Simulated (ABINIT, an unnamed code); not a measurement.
# Do two plane-wave codes agree on CdH2O2 (P-3m1)?, part 3 of 3

Aim: repeat a many-body step on CdH2O2 (P-3m1) in a second program.

ABINIT 10.8.3 and the unnamed code; PBEsol and many-body steps on it, plane waves. Known limits of the many-body steps: not at the basis limit; d shell near the gap, gap tends to lie low; no spin-orbit coupling; coarse k mesh.

So far. Step 6 (ABINIT, norm-conserving, contour deformation): Against G0W0 in ABINIT (3×3×2 mesh, 49 bands, screening to 114.3 eV, Godby-Needs plasmon pole), the gap moves by −0.044 eV. Step 7 (unnamed code, norm-conserving, Godby-Needs plasmon pole): Against G0W0 in ABINIT (3×3×2 mesh, 49 bands, screening to 114.3 eV, Godby-Needs plasmon pole), the gap moves by +0.008 eV.

## (8) the unnamed code, PAW, contour deformation

This step: G0W0 on PBEsol, plane waves, PAW.

Input file input.yaml:

```yaml
crystal:
  lattice:
    - [3.5155259648, 0.0, 0.0]
    - [-1.7577629824, 3.0445347931, 0.0]
    - [0.0, 0.0, 4.64297929]
  atoms:
    - { symbol: Cd, position: [0.0, 0.0, 0.0] }
    - { symbol: H, position: [0.6666666667, 0.3333333333, 0.55096072] }
    - { symbol: H, position: [0.3333333333, 0.6666666667, 0.44903928] }
    - { symbol: O, position: [0.6666666667, 0.3333333333, 0.759372] }
    - { symbol: O, position: [0.3333333333, 0.6666666667, 0.240628] }
kpoints:
  mp_grid: { grid: [3, 3, 2] }
hamiltonian:
  xc: pbesol
scf:
  occupations: { method: fixed }
gw:
  n_empty_bands: 32
  ecut_chi: 114.29
  qp_bands: [v2, c2]
  qp_kpoints: [[0.0, 0.0, 0.5], [0.0, 0.0, 0.0]]
  screening: { model: contour_deformation }
```

Run with:

```
$ dft run input.yaml --threads 4 --pin off --max-ram 7372MiB --backend cpu --events-out ev --progress --plain --runs-dir out
```

Numbers of over 12 decimals in the logs are rounded to 6 here.

Output:

```text
[...]
Crystal: 5 atoms, lattice volume = 49.694 Å³
Basis set: ecut = 420 eV, 981 PW (Γ)
Bands: 22, of which v1, the nominal top of the filled ones, is band 17 counted from 1 (16 counted from 0)
Symmetry: 12 space group operations
[...]
k-points: 6 of 18
[...]
SCF iter   1: F=—  HF=-9337.241594 eV  |F-HF|=—  |Δ(HF+E_count)|=         —  Δρ=1.11e-2  dr2=4.66e-2  ethr=1.77e-3  ⟨swp⟩=4.5  Hψ=466  notcnv=0  defer=14
[...]
SCF iter   7: F=-9337.228110 eV  HF=-9337.228110 eV  |F-HF|=3.78e-9  |Δ(HF+E_count)|=   9.94e-8  Δρ=3.47e-6  dr2=5.28e-9  ethr=2.94e-10  ⟨swp⟩=7.8  Hψ=449  notcnv=0
SCF 1 converged in 7 iterations: F = -9337.228110 eV  dr2 = 5.28e-9
[...]
NSCF: frozen V_eff on 6 k-points
G₀W₀ screening: q 1/6
[... further progress lines ...]
[...]
SCF converged after 7 iterations
Free energy (F): -9337.228110 eV
[...]
Internal energy: -9337.228110 eV  (E = F + TS)
E sigma→0 (E₀):  -9337.228110 eV
Fermi energy:    5.966297 eV
[...]
--- Band table (eV; the first three rows and the last of 6) ---
  k-point 0: bands = [... 13 lower, 4.9664, 4.9664, 5.6850, 5.6850, 7.6345, 12.1233, 16.0146, 18.7929, ... 1 higher]
  k-point 1: bands = [... 13 lower, 4.7237, 4.7237, 5.9663, 5.9663, 10.2929, 10.3136, 17.0422, 17.2455, ... 1 higher]
  k-point 2: bands = [... 13 lower, 3.0179, 4.1117, 4.3772, 5.9586, 10.8056, 13.8613, 14.4923, 16.2093, ... 1 higher]
  k-point 5: bands = [... 13 lower, 2.8225, 3.5719, 5.1134, 5.1134, 13.0831, 14.1211, 14.7377, 14.7377, ... 1 higher]
--- G₀W₀: contour deformation, 7 samples at zero and on the imaginary axis and 1 off it, 18 q-points, 32 empty bands' worth ---
[...]
0    16      5.6850   -28.8752     5.2953   -23.0398  0.7400     5.1375     5.1449  root
     0    17      5.6850   -28.8752     5.2953   -23.0398  0.7400     5.1375     5.1449  root
     0    18      7.6345    -8.9625    -3.3620   -13.4262  0.8055     8.7653     8.7363  root
     0    19     12.1233    -5.1616    -3.7927   -10.0491  0.8111    13.2495    13.2181  root
     1    16      5.9663   -29.1950     5.2695   -23.4417  0.7413     5.4768     5.4825  root
     1    17      5.9663   -29.1950     5.2695   -23.4417  0.7413     5.4768     5.4825  root
     1    18     10.2929   -11.5374    -3.5933   -16.6642  0.7910    11.9006    11.8264  root
     1    19     10.3136    -6.8679    -3.6601   -11.6135  0.8041    11.4295    11.3991  root
```

It took 1 s on 4 threads of Arm Neoverse V2, shared host; peak memory 0.29 GiB.

This step gave:

```
G0W0 gap on the points computed : 3.254 eV
starting gap on the mesh        : 1.668 eV
Z at the valence top            : 0.7413
Z at the conduction bottom      : 0.8055
k of the valence top            : 0, 0, -0.5
k of the conduction bottom      : 0, 0, 0
gap by the linearised equation  : 3.288 eV
```

Against G0W0 in ABINIT (3×3×2 mesh, 49 bands, screening to 114.3 eV, contour deformation), the gap moves by −0.074 eV.

## (9) the unnamed code, norm-conserving, contour deformation

This step: G0W0 on PBEsol, plane waves, norm-conserving pseudopotentials.

Changes to input.yaml since step 8:

```diff
@@ -15,2 +15,3 @@
   xc: pbesol
+  pseudopotentials: { kind: nc, accuracy: standard }
 scf:
@@ -23 +24,4 @@
   screening: { model: contour_deformation }
+  pair_densities: pseudo
+basis:
+  ecutwfc: 1278.94
```

Output:

```text
[...]
Crystal: 5 atoms, lattice volume = 49.694 Å³
Basis set: ecut = 1278.94 eV, 5133 PW (Γ)
Bands: 22, of which v1, the nominal top of the filled ones, is band 17 counted from 1 (16 counted from 0)
Symmetry: 12 space group operations
[...]
k-points: 6 of 18
[...]
0    18      7.7132    -7.8973    -3.3218   -12.2395  0.8050     8.7573     8.7336  root
     0    19     12.1986    -4.7333    -3.7778    -9.5877  0.8112    13.3050    13.2752  root
     1    16      6.0225   -27.4760     5.2831   -21.5824  0.7422     5.4027     5.4121  root
     1    17      6.0225   -27.4760     5.2831   -21.5824  0.7422     5.4027     5.4121  root
     1    18     10.3623    -6.2189    -3.6389   -10.8967  0.8042    11.4283    11.4012  root
     1    19     10.3690   -10.1668    -3.5420   -15.1838  0.7911    11.9090    11.8439  root
[key lines of the parts left out:]
SCF converged after 9 iterations
Free energy (F): -5696.964906 eV
Fermi energy:    6.022544 eV
```

Elapsed: 2.2 s, on 4 threads; peak memory 0.38 GiB.

Numbers from this step:

- G0W0 gap on the points computed: 3.321 eV
- starting gap on the mesh: 1.691 eV
- k of the valence top: 0, 0, -0.5
- k of the conduction bottom: 0, 0, 0
- gap by the linearised equation: 3.355 eV

Against G0W0 in ABINIT (3×3×2 mesh, 49 bands, screening to 114.3 eV, contour deformation), the gap moves by −0.007 eV.

## (10) Side by side

Times are wall times on the hardware named with each run, good to a factor of about two. A run's time includes the screening step that it read.

```
                                              run   mesh  bands  screening cutoff (eV)  DFT gap (eV)  gap on the mesh (eV)  direct (eV)  ε∞ used   time
ABINIT, norm-conserving, Godby-Needs plasmon pole  3×3×2     49                  114.3         1.704                 3.372        3.719     3.91      -
     ABINIT, norm-conserving, contour deformation  3×3×2     49                  114.3         1.704                 3.328        3.665     4.00      -
unnamed code, norm-conserving, Godby-Needs plasmon pole  3×3×2     49                 114.29         1.691                 3.380            -     4.08  2.5 s
                unnamed, PAW, contour deformation  3×3×2     49                 114.29         1.668                 3.254            -     4.13    1 s
    unnamed, norm-conserving, contour deformation  3×3×2     49                 114.29         1.691                 3.321            -     4.08  2.2 s
```

## (11) Results

```yaml
abinit_norm_conserving_godby_needs_plasmon_pole: 3.372 eV
abinit_norm_conserving_contour_deformation: 3.328 eV
dft_norm_conserving_godby_needs_plasmon_pole: 3.380 eV
dft_paw_contour_deformation: 3.254 eV
dft_norm_conserving_contour_deformation: 3.321 eV
known_limits: not at the basis limit; d shell near the gap, gap tends to lie low; no spin-orbit coupling; coarse k mesh
```

In words: unnamed code, norm-conserving, Godby-Needs plasmon pole lies +0.008 eV from ABINIT, norm-conserving, Godby-Needs plasmon pole; the starts differ by −0.013 eV and the shifts by +0.021 eV. The unnamed code solves the quasiparticle equation for its root while ABINIT linearises it; linearised, the unnamed code gives 3.387 eV, +0.015 eV from ABINIT. The unnamed code, PAW, contour deformation lies −0.074 eV from ABINIT, norm-conserving, contour deformation; the starts differ by −0.036 eV and the shifts by −0.039 eV. The unnamed code solves the quasiparticle equation for its root while ABINIT linearises it; linearised, the unnamed code gives 3.288 eV, −0.039 eV from ABINIT. The unnamed code, norm-conserving, contour deformation lies −0.007 eV from ABINIT, norm-conserving, contour deformation; the starts differ by −0.013 eV and the shifts by +0.006 eV. The unnamed code solves the quasiparticle equation for its root while ABINIT linearises it; linearised, the unnamed code gives 3.355 eV, +0.027 eV from ABINIT. Rows with PAW differ in potentials and in the treatment of core-valence exchange; only pairs with norm-conserving files and the same frequency model test the programs themselves. The unnamed code builds its density on the GW mesh itself and its time holds the whole chain; ABINIT read a density from a denser mesh. Bands and cutoff are finite, so the gap is not at the basis limit. The miss can reach some tenths of an eV and take either sign; the mesh is an error of its own. In the G0W0 runs levels were corrected at 2 k points alone, so a gap called «on the mesh» is the least over those, and an edge elsewhere would be missed. A denser mesh or path gives a starting gap of 1.64 eV: the GW mesh misses a band edge, so its gaps are not the fundamental one. The 3×3×2 mesh is coarse for this cell (its supercell is 9 Å along the shortest edge). The RPA ε∞ on it, from the PBEsol start, is 2.85 and 4.69; such meshes misread the long-range screening, most where the gap is narrow. A d shell, filled or nearly so, lies near the gap. One-shot GW converges very slowly in bands there, not always from below, and on a semilocal start the gap tends to come out low; starts rich in exact exchange can overshoot instead. The many-body steps are scalar-relativistic: spin-orbit coupling is not in them.

[Paths, hosts, dates, memory and timing lines, banners, echoed tables and standing remarks are left out of the program output.]

[Logs are printed without paths, hosts, clocks, repeated set-up lines and the standing remarks that a program may print on its own settings, such as how far it seeks lower states.]

[Runs of the session that timed out or met a known fault of the program may be left out.]

[Hosts, paths, dates, database ids (printed as entryN), source tags and the programs' standing remarks are cut or masked in the printed files.]

[G0W0 gaps are taken among the corrected bands and points alone; a level outside them can change the order at an edge.]

[Where the unnamed code stands beside ABINIT at settings called matched, ABINIT's density can come from a denser mesh and the files from another edition; pairs whose starting gaps differed by over 0.03 eV were left out, so agreement reads better than it is.]
